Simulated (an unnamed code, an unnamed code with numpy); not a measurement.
# GaP: photoexcited carriers and the lattice, part 2 of 2

Aim: how do the phonons, stress and gap of GaP respond when electrons are lifted over the gap? The cell was relaxed beforehand at this level; its volume lies 6.6 % under that of the starting entry.

unnamed code; DFT LDA, scalar-relativistic, plane waves, PAW.

So far, gap on the ground-state mesh (eV): step 2 (tight relaxation) 0.743; step 3 (self-consistent run, excited electrons 0 e/cell) 0.653. The relaxed cell has a = 3.795, c = 18.893 Å (conventional setting).

## Step 4: Phonons, excited electrons 0 e/cell

The force constants come from forces on displaced atoms.

Contents of input.yaml:

```yaml
crystal:
  lattice:
    - [1.8976971323, 1.095635787, 6.2977164271]
    - [-1.8976971323, 1.095635787, 6.2977164271]
    - [0.0, -2.1912720636, 6.2977163419]
  atoms:
    - { symbol: Ga, position: [0.4359566871, 0.4359566871, 0.4359566871] }
    - { symbol: Ga, position: [0.5640433129, 0.5640433129, 0.5640433129] }
    - { symbol: P, position: [0.0580516816, 0.0580516816, 0.0580516816] }
    - { symbol: P, position: [0.9419483184, 0.9419483184, 0.9419483184] }
kpoints:
  mp_grid: { grid: [12, 12, 12] }
hamiltonian:
  xc: lda
scf:
  occupations: { method: fermi_dirac, width: 0.05 }
  n_extra_bands: 10
output:
  eigenvalues: true
phonons:
  method: fd
  supercell: [1, 1, 1]
```

Run with:

```
> dft run input.yaml --threads 4 --pin off --max-ram 8192MiB --backend cpu --events-out ev --progress --plain --runs-dir out
```

Numbers of over 12 decimals in the logs are rounded to 6 here.

The log of the run:

```text
[...]
Crystal: 4 atoms, lattice volume = 78.565 Å³
Basis set: ecut = 420 eV, 1533 PW (Γ)
Bands: 28, of which v1, the nominal top of the filled ones, is band 18 counted from 1 (17 counted from 0)
Symmetry: 12 space group operations
k-points: 189 of 1728
[...]
SCF iter   1: F=—  HF=-8867.053591 eV  |F-HF|=—  |Δ(HF+E_count)|=         —  Δρ=6.59e-3  dr2=6.78e-2  ethr=1.77e-3  ⟨swp⟩=6.8  Hψ=28386  notcnv=0  defer=112
[...]
SCF iter   9: F=-8867.035224 eV  HF=-8867.035224 eV  |F-HF|=0.00e0  |Δ(HF+E_count)|=    0.00e0  Δρ=7.66e-8  dr2=3.68e-12  ethr=1.00e-12  ⟨swp⟩=11.9  Hψ=27261  notcnv=0
SCF 1 converged in 9 iterations: F = -8867.035224 eV  dr2 = 3.68e-12
[...]
Symmetry: 2 space group operations
k-points: 476 of 1728 (time reversal used)
[...]
SCF iter   7: F=-8867.035187 eV  HF=-8867.035187 eV  |F-HF|=1.82e-12  |Δ(HF+E_count)|=  7.28e-12  Δρ=5.41e-8  dr2=2.55e-12  ethr=1.00e-12  ⟨swp⟩=5.8  Hψ=58794  notcnv=0
SCF 2 converged in 7 iterations: F = -8867.035187 eV  dr2 = 2.55e-12
[...]
SCF iter   4: F=-8867.035185 eV  HF=-8867.035185 eV  |F-HF|=0.00e0  |Δ(HF+E_count)|=  3.64e-12  Δρ=2.43e-8  dr2=4.56e-13  ethr=1.00e-12  ⟨swp⟩=6.0  Hψ=50916  notcnv=0
SCF 3 converged in 4 iterations: F = -8867.035185 eV  dr2 = 4.56e-13
[...]
SCF iter   7: F=-8867.035190 eV  HF=-8867.035190 eV  |F-HF|=0.00e0  |Δ(HF+E_count)|=  2.18e-11  Δρ=6.61e-8  dr2=4.38e-12  ethr=1.00e-12  ⟨swp⟩=6.1  Hψ=58236  notcnv=0
SCF 4 converged in 7 iterations: F = -8867.035190 eV  dr2 = 4.38e-12
[...]
SCF iter   4: F=-8867.035192 eV  HF=-8867.035192 eV  |F-HF|=3.64e-12  |Δ(HF+E_count)|=  5.46e-12  Δρ=3.86e-8  dr2=8.27e-13  ethr=1.00e-12  ⟨swp⟩=6.4  Hψ=51928  notcnv=0
SCF 5 converged in 4 iterations: F = -8867.035192 eV  dr2 = 8.27e-13
SCF converged after 9 iterations
Free energy (F): -8867.035224 eV
[...]
Internal energy: -8867.035215 eV  (E = F + TS)
E sigma→0 (E₀):  -8867.035219 eV
Entropy (-TS):   -0.000009 eV (-0.002 meV/atom)
Fermi energy:    7.886065 eV
[...]
--- Forces (eV/Å), atoms counted from 1 ---
  atom   1  Ga     0.00000000    -0.00000000     0.00079021
  atom   2  Ga     0.00000000     0.00000000    -0.00079021
  atom   3  P     -0.00000000     0.00000000    -0.00048244
  atom   4  P      0.00000000    -0.00000000     0.00048244
  max |Σ_I F_I| component: 1.16e-18 eV/Å
--- Band table (eV; the first three rows and the last of 189) ---
  k-point 0: bands = [... 14 lower, 5.7091, 7.3035, 7.5473, 7.5473, 8.6943, 9.3832, 10.2604, 11.1551, ... 6 higher]
  k-point 1: bands = [... 14 lower, 5.6062, 6.7814, 7.1673, 7.3365, 9.2142, 9.6755, 10.5199, 11.2112, ... 6 higher]
  k-point 2: bands = [... 14 lower, 5.3527, 5.4662, 6.7772, 6.8697, 9.8344, 10.0313, 10.3119, 11.9305, ... 6 higher]
  k-point 188: bands = [... 14 lower, 5.8176, 5.8176, 7.2520, 7.2520, 8.7338, 10.0143, 11.3482, 11.3482, ... 6 higher]
--- Phonons: 4 displaced members + reference (amplitude 0.0025 Å, Σ member SCF iterations 22) ---
  symmetry images taken by strict's conditions (phonons.symmetry_images: auto; settled by no image being taken that strict refuses)
  ASR residual: 2.782e-4 → 0.000e0 eV/Å²; symmetrization residual: 1.062e-4 eV/Å²
  largest component of a force at the reference: 7.9e-4 eV/Å
  ASR residual per site (eV/Å²): 1.65e-4 1.65e-4 2.78e-4 2.78e-4
  Γ frequencies (cm⁻¹): 0.00 0.00 0.00 71.29 71.29 265.75 280.82 338.49 338.49 373.34 373.34 463.60
  density of states and harmonic sums: on the 19×19×19 q-mesh, interpolated from the force constants of a 1×1×1 supercell (no non-analytic term)
  largest difference from the sums on the solved wave vectors: F 3.44e-1 eV, S 6.03e-4 and C_V 2.58e-4 eV/K
  zero-point energy: 0.185945 eV/cell   skipped modes (ω ≤ 0): 3   left out of the sums: 3.64e-5 of the cell's modes: C_V's classical limit lies that fraction below 3 k_B per atom; for a crystal, a wire or a layer, F and S can be off by more, and a phonons.interpolated_qmesh denser along its periods is the remedy for the sampling
```

Elapsed: 2.2 min, on 4 threads of Arm Neoverse N1, shared host; peak memory 1.2 GiB; 8.5 min of CPU time.

This step gave:

```
point group : -3m
```

## Step 5: Self-consistent run, excited carriers

input.yaml: that of step 4 with these lines changed.

```diff
@@ -15,8 +15,8 @@
 scf:
-  occupations: { method: fermi_dirac, width: 0.05 }
+  occupations: { method: fermi_dirac, width: 0.05, conduction_electrons: 0.08 }
   n_extra_bands: 10
 output:
+  forces: true
+  stress: true
   eigenvalues: true
-phonons:
-  method: fd
-  supercell: [1, 1, 1]
+  populations: true
```

The log of the run:

```text
[...]
Crystal: 4 atoms, lattice volume = 78.565 Å³
Basis set: ecut = 420 eV, 1533 PW (Γ), FFT grids on a1−a3, a2−a3, a3
Bands: 29, of which v1, the nominal top of the filled ones, is band 18 counted from 1 (17 counted from 0)
Symmetry: 12 space group operations
[...]
k-points: 189 of 1728
[...]
k-point 2: bands = [... 14 lower, 5.3262, 5.4387, 6.7724, 6.8424, 9.8140, 10.0192, 10.2984, 11.9131, ... 7 higher]
  k-point 188: bands = [... 14 lower, 5.7899, 5.7899, 7.2241, 7.2241, 8.7108, 9.9930, 11.3320, 11.3320, ... 7 higher]
--- Löwdin populations: 4 sites ---
  site symbol       q [e]
     0     Ga     13.0933
     1     Ga     13.0933
     2      P      4.8399
     3      P      4.8399
  spilling = 0.003708 (of n_electrons = 36.000000)
[key lines of the parts left out:]
SCF converged after 9 iterations
Free energy (F): -8866.953409 eV
Fermi energy:    7.874281 (holes 7.224973, electrons 8.523589) eV
P = ⅓ Tr σ = -0.0754 GPa (-0.754 kbar)
```

Elapsed: 14 s, on 4 threads; peak memory 0.57 GiB; 53 s of CPU time.

Forces of up to 0.14 eV/Å remain, so this geometry is not at rest at this level.

## Step 6: Phonons, excited electrons 0.08 e/cell

input.yaml: that of step 5 with these lines changed.

```diff
@@ -18,5 +18,5 @@
 output:
-  forces: true
-  stress: true
   eigenvalues: true
-  populations: true
+phonons:
+  method: fd
+  supercell: [1, 1, 1]
```

The log of the run:

```text
[...]
Crystal: 4 atoms, lattice volume = 78.565 Å³
Basis set: ecut = 420 eV, 1533 PW (Γ)
Bands: 29, of which v1, the nominal top of the filled ones, is band 18 counted from 1 (17 counted from 0)
Symmetry: 12 space group operations
k-points: 189 of 1728
[...]
SCF iter   1: F=—  HF=-8867.393690 eV  |F-HF|=—  |Δ(HF+E_count)|=         —  Δρ=4.05e-2  dr2=1.44e0  ethr=3.10e-3  ⟨swp⟩=6.5  Hψ=28292  notcnv=0  defer=104
[...]
ASR residual per site (eV/Å²): 1.64e-4 1.64e-4 9.55e-5 9.55e-5
[...]
zero-point energy: 0.175178 eV/cell   skipped modes (ω ≤ 0): 31, of them read as no rigid motion or as one in doubt: 28 (1.400e-2 modes/cell left out, lowest -25.69 cm⁻¹)   left out of the sums: 1.20e-3 of the cell's modes: C_V's classical limit lies that fraction below 3 k_B per atom; for a crystal, a wire or a layer, F and S can be off by more, and a phonons.interpolated_qmesh denser along its periods is the remedy for the sampling
[key lines of the parts left out:]
SCF converged after 12 iterations
Free energy (F): -8866.953409 eV
Fermi energy:    7.874227 (holes 7.224900, electrons 8.523554) eV
```

Run time: 2.3 min. Hardware: 4 threads; peak memory 1.2 GiB; 9.1 min of CPU time.

## Step 7: Self-consistent run, excited carriers

input.yaml: that of step 6 with these lines changed.

```diff
@@ -15,8 +15,8 @@
 scf:
-  occupations: { method: fermi_dirac, width: 0.05, conduction_electrons: 0.08 }
+  occupations: { method: fermi_dirac, width: 0.05, conduction_electrons: 0.24 }
   n_extra_bands: 10
 output:
+  forces: true
+  stress: true
   eigenvalues: true
-phonons:
-  method: fd
-  supercell: [1, 1, 1]
+  populations: true
```

The log of the run:

```text
[...]
Crystal: 4 atoms, lattice volume = 78.565 Å³
Basis set: ecut = 420 eV, 1533 PW (Γ), FFT grids on a1−a3, a2−a3, a3
Bands: 29, of which v1, the nominal top of the filled ones, is band 18 counted from 1 (17 counted from 0)
Symmetry: 12 space group operations
[...]
k-points: 189 of 1728
[...]
k-point 2: bands = [... 14 lower, 5.2884, 5.3982, 6.7511, 6.8015, 9.7858, 9.9982, 10.2759, 11.8890, ... 7 higher]
  k-point 188: bands = [... 14 lower, 5.7505, 5.7505, 7.1817, 7.1817, 8.6809, 9.9624, 11.3083, 11.3083, ... 7 higher]
--- Löwdin populations: 4 sites ---
  site symbol       q [e]
     0     Ga     13.0928
     1     Ga     13.0928
     2      P      4.8345
     3      P      4.8345
  spilling = 0.004040 (of n_electrons = 36.000000)
[key lines of the parts left out:]
SCF converged after 9 iterations
Free energy (F): -8866.698711 eV
Fermi energy:    7.835966 (holes 6.923975, electrons 8.747957) eV
P = ⅓ Tr σ = -0.0147 GPa (-0.147 kbar)
```

Wall time 14 s (4 threads); peak memory 0.57 GiB.

## Step 8: Phonons, excited electrons 0.24 e/cell

input.yaml: that of step 7 with these lines changed.

```diff
@@ -18,5 +18,5 @@
 output:
-  forces: true
-  stress: true
   eigenvalues: true
-  populations: true
+phonons:
+  method: fd
+  supercell: [1, 1, 1]
```

The log of the run:

```text
[...]
Crystal: 4 atoms, lattice volume = 78.565 Å³
Basis set: ecut = 420 eV, 1533 PW (Γ)
Bands: 29, of which v1, the nominal top of the filled ones, is band 18 counted from 1 (17 counted from 0)
Symmetry: 12 space group operations
k-points: 189 of 1728
[...]
SCF iter   1: F=—  HF=-8867.108802 eV  |F-HF|=—  |Δ(HF+E_count)|=         —  Δρ=3.88e-2  dr2=1.37e0  ethr=3.10e-3  ⟨swp⟩=6.5  Hψ=28292  notcnv=0  defer=104
[...]
k-point 2: bands = [... 14 lower, 5.2883, 5.3982, 6.7511, 6.8015, 9.7858, 9.9981, 10.2759, 11.8890, ... 7 higher]
  k-point 188: bands = [... 14 lower, 5.7504, 5.7504, 7.1816, 7.1816, 8.6808, 9.9623, 11.3082, 11.3082, ... 7 higher]
[...]
ASR residual: 1.434e-4 → 0.000e0 eV/Å²; symmetrization residual: 6.862e-5 eV/Å²
  largest component of a force at the reference: 2.6e-1 eV/Å
  ASR residual per site (eV/Å²): 1.39e-4 1.39e-4 1.43e-4 1.43e-4
[...]
[key lines of the parts left out:]
SCF converged after 12 iterations
Free energy (F): -8866.698711 eV
Fermi energy:    7.835915 (holes 6.923912, electrons 8.747919) eV
```

It took 2.2 min on 4 threads; peak memory 1.2 GiB; 8.7 min of CPU time.

## Step 9: Self-consistent run, excited carriers

input.yaml: that of step 8 with these lines changed.

```diff
@@ -15,8 +15,8 @@
 scf:
-  occupations: { method: fermi_dirac, width: 0.05, conduction_electrons: 0.24 }
+  occupations: { method: fermi_dirac, width: 0.05, conduction_electrons: 0.6 }
   n_extra_bands: 10
 output:
+  forces: true
+  stress: true
   eigenvalues: true
-phonons:
-  method: fd
-  supercell: [1, 1, 1]
+  populations: true
```

The log of the run:

```text
[...]
Crystal: 4 atoms, lattice volume = 78.565 Å³
Basis set: ecut = 420 eV, 1533 PW (Γ), FFT grids on a1−a3, a2−a3, a3
Bands: 29, of which v1, the nominal top of the filled ones, is band 18 counted from 1 (17 counted from 0)
Symmetry: 12 space group operations
[...]
k-points: 189 of 1728
[...]
k-point 2: bands = [... 14 lower, 5.2325, 5.3325, 6.6883, 6.7356, 9.7439, 9.9607, 10.2350, 11.8541, ... 7 higher]
  k-point 188: bands = [... 14 lower, 5.6930, 5.6930, 7.1115, 7.1115, 8.6380, 9.9108, 11.2706, 11.2706, ... 7 higher]
--- Löwdin populations: 4 sites ---
  site symbol       q [e]
     0     Ga     13.0870
     1     Ga     13.0870
     2      P      4.8251
     3      P      4.8251
  spilling = 0.004884 (of n_electrons = 36.000000)
[key lines of the parts left out:]
SCF converged after 9 iterations
Free energy (F): -8865.911491 eV
Fermi energy:    7.791110 (holes 6.554378, electrons 9.027842) eV
P = ⅓ Tr σ = 0.5226 GPa (5.226 kbar)
```

Elapsed: 13 s, on 4 threads; peak memory 0.57 GiB; 51 s of CPU time.

## Step 10: Phonons, excited electrons 0.6 e/cell

input.yaml: that of step 9 with these lines changed.

```diff
@@ -18,5 +18,5 @@
 output:
-  forces: true
-  stress: true
   eigenvalues: true
-  populations: true
+phonons:
+  method: fd
+  supercell: [1, 1, 1]
```

The log of the run:

```text
[...]
Crystal: 4 atoms, lattice volume = 78.565 Å³
Basis set: ecut = 420 eV, 1533 PW (Γ)
Bands: 29, of which v1, the nominal top of the filled ones, is band 18 counted from 1 (17 counted from 0)
Symmetry: 12 space group operations
k-points: 189 of 1728
[...]
SCF iter   1: F=—  HF=-8866.255193 eV  |F-HF|=—  |Δ(HF+E_count)|=         —  Δρ=3.53e-2  dr2=1.21e0  ethr=3.10e-3  ⟨swp⟩=6.5  Hψ=28292  notcnv=0  defer=104
[...]
k-point 2: bands = [... 14 lower, 5.2324, 5.3325, 6.6883, 6.7355, 9.7438, 9.9606, 10.2350, 11.8541, ... 7 higher]
  k-point 188: bands = [... 14 lower, 5.6929, 5.6929, 7.1114, 7.1114, 8.6380, 9.9108, 11.2706, 11.2706, ... 7 higher]
[...]
ASR residual: 1.269e-4 → 0.000e0 eV/Å²; symmetrization residual: 2.064e-5 eV/Å²
  largest component of a force at the reference: 3.0e-1 eV/Å
  ASR residual per site (eV/Å²): 1.27e-4 1.27e-4 9.11e-5 9.11e-5
[...]
[key lines of the parts left out:]
SCF converged after 11 iterations
Free energy (F): -8865.911491 eV
Fermi energy:    7.791074 (holes 6.554341, electrons 9.027808) eV
```

Wall time 2.4 min (4 threads); peak memory 1.2 GiB; 9.4 min of CPU time.

## Step 11: The series

This step: DFT LDA, scalar-relativistic, plane waves, PAW (unnamed code with numpy post-processing).

At the cell of the ground state; adiabatic phonons, no LO-TO term. Series, by row:

```csv
x electrons a cell held in the conduction bands (e/cell),carriers (cm^-3),pressure change (GPa),gap between the band sets (eV),Fermi level - valence top (eV),largest force component (eV/Å),highest Γ mode (cm⁻¹),lowest optical Γ mode (cm⁻¹),lowest mode off Γ (cm⁻¹)
0,0,0.001,0.6527,-,8.00e-4,463.6,71.3,-
0.08,1.02e21,-0.073,0.685,-,0.1447,429.4,65.7,-
0.24,3.05e21,-0.012,0.7249,-,0.264,387,56.6,-
0.6,7.64e21,0.525,0.7762,-,0.2954,323.7,36.9,-
```

The frequency by x electrons a cell held in the conduction bands:

```csv
x electrons a cell held in the conduction bands (e/cell),highest Γ mode (cm⁻¹),lowest optical Γ mode (cm⁻¹)
0.000,464,71.3
0.080,429,65.7
0.240,387,56.6
0.600,324,36.9
```

## Step 12: Summary of results

- x electrons a cell held in the conduction bands (e/cell), first and last: 0 and 0.6
- carriers (cm^-3), first and last: 0 and 7.64e21
- pressure change (GPa), first and last: 0.001 and 0.525
- gap between the band sets (eV), first and last: 0.6527 and 0.7762
- largest force component (eV/Å), first and last: 8.00e-4 and 0.2954
- highest Γ mode (cm⁻¹), first and last: 463.6 and 323.7
- lowest optical Γ mode (cm⁻¹), first and last: 71.3 and 36.9

What this shows: With 0.6 excited electrons a cell the highest zone-centre frequency falls by 30.2 %. The highest zone-centre frequency goes from 464 to 324 cm⁻¹ at the last point. At the last point the carriers raise the mean pressure on the clamped cell by 0.5 GPa. Frequencies are ranked by size, not followed by pattern, so where modes cross a single mode can soften far more than these figures show. In the members of the series only the zone centre was solved for the phonons. The ions stay at their ground-state places. The gap column is the Kohn–Sham value and leaves out the change in screened exchange among the carriers. Electrons and holes keep separate Fermi levels, as after a light pulse and before recombination. Spin–orbit coupling is left out, which can shift and split bands of the heavier elements.

[Launcher and loader lines and one remark on files are left out of these logs.]

[Logs are printed without paths, hosts, clocks, repeated set-up lines and the standing remarks that a program may print on its own settings, such as how far it seeks lower states.]

[Hosts, paths, dates, database ids (printed as entryN), source tags and the programs' standing remarks are cut or masked in the printed files.]
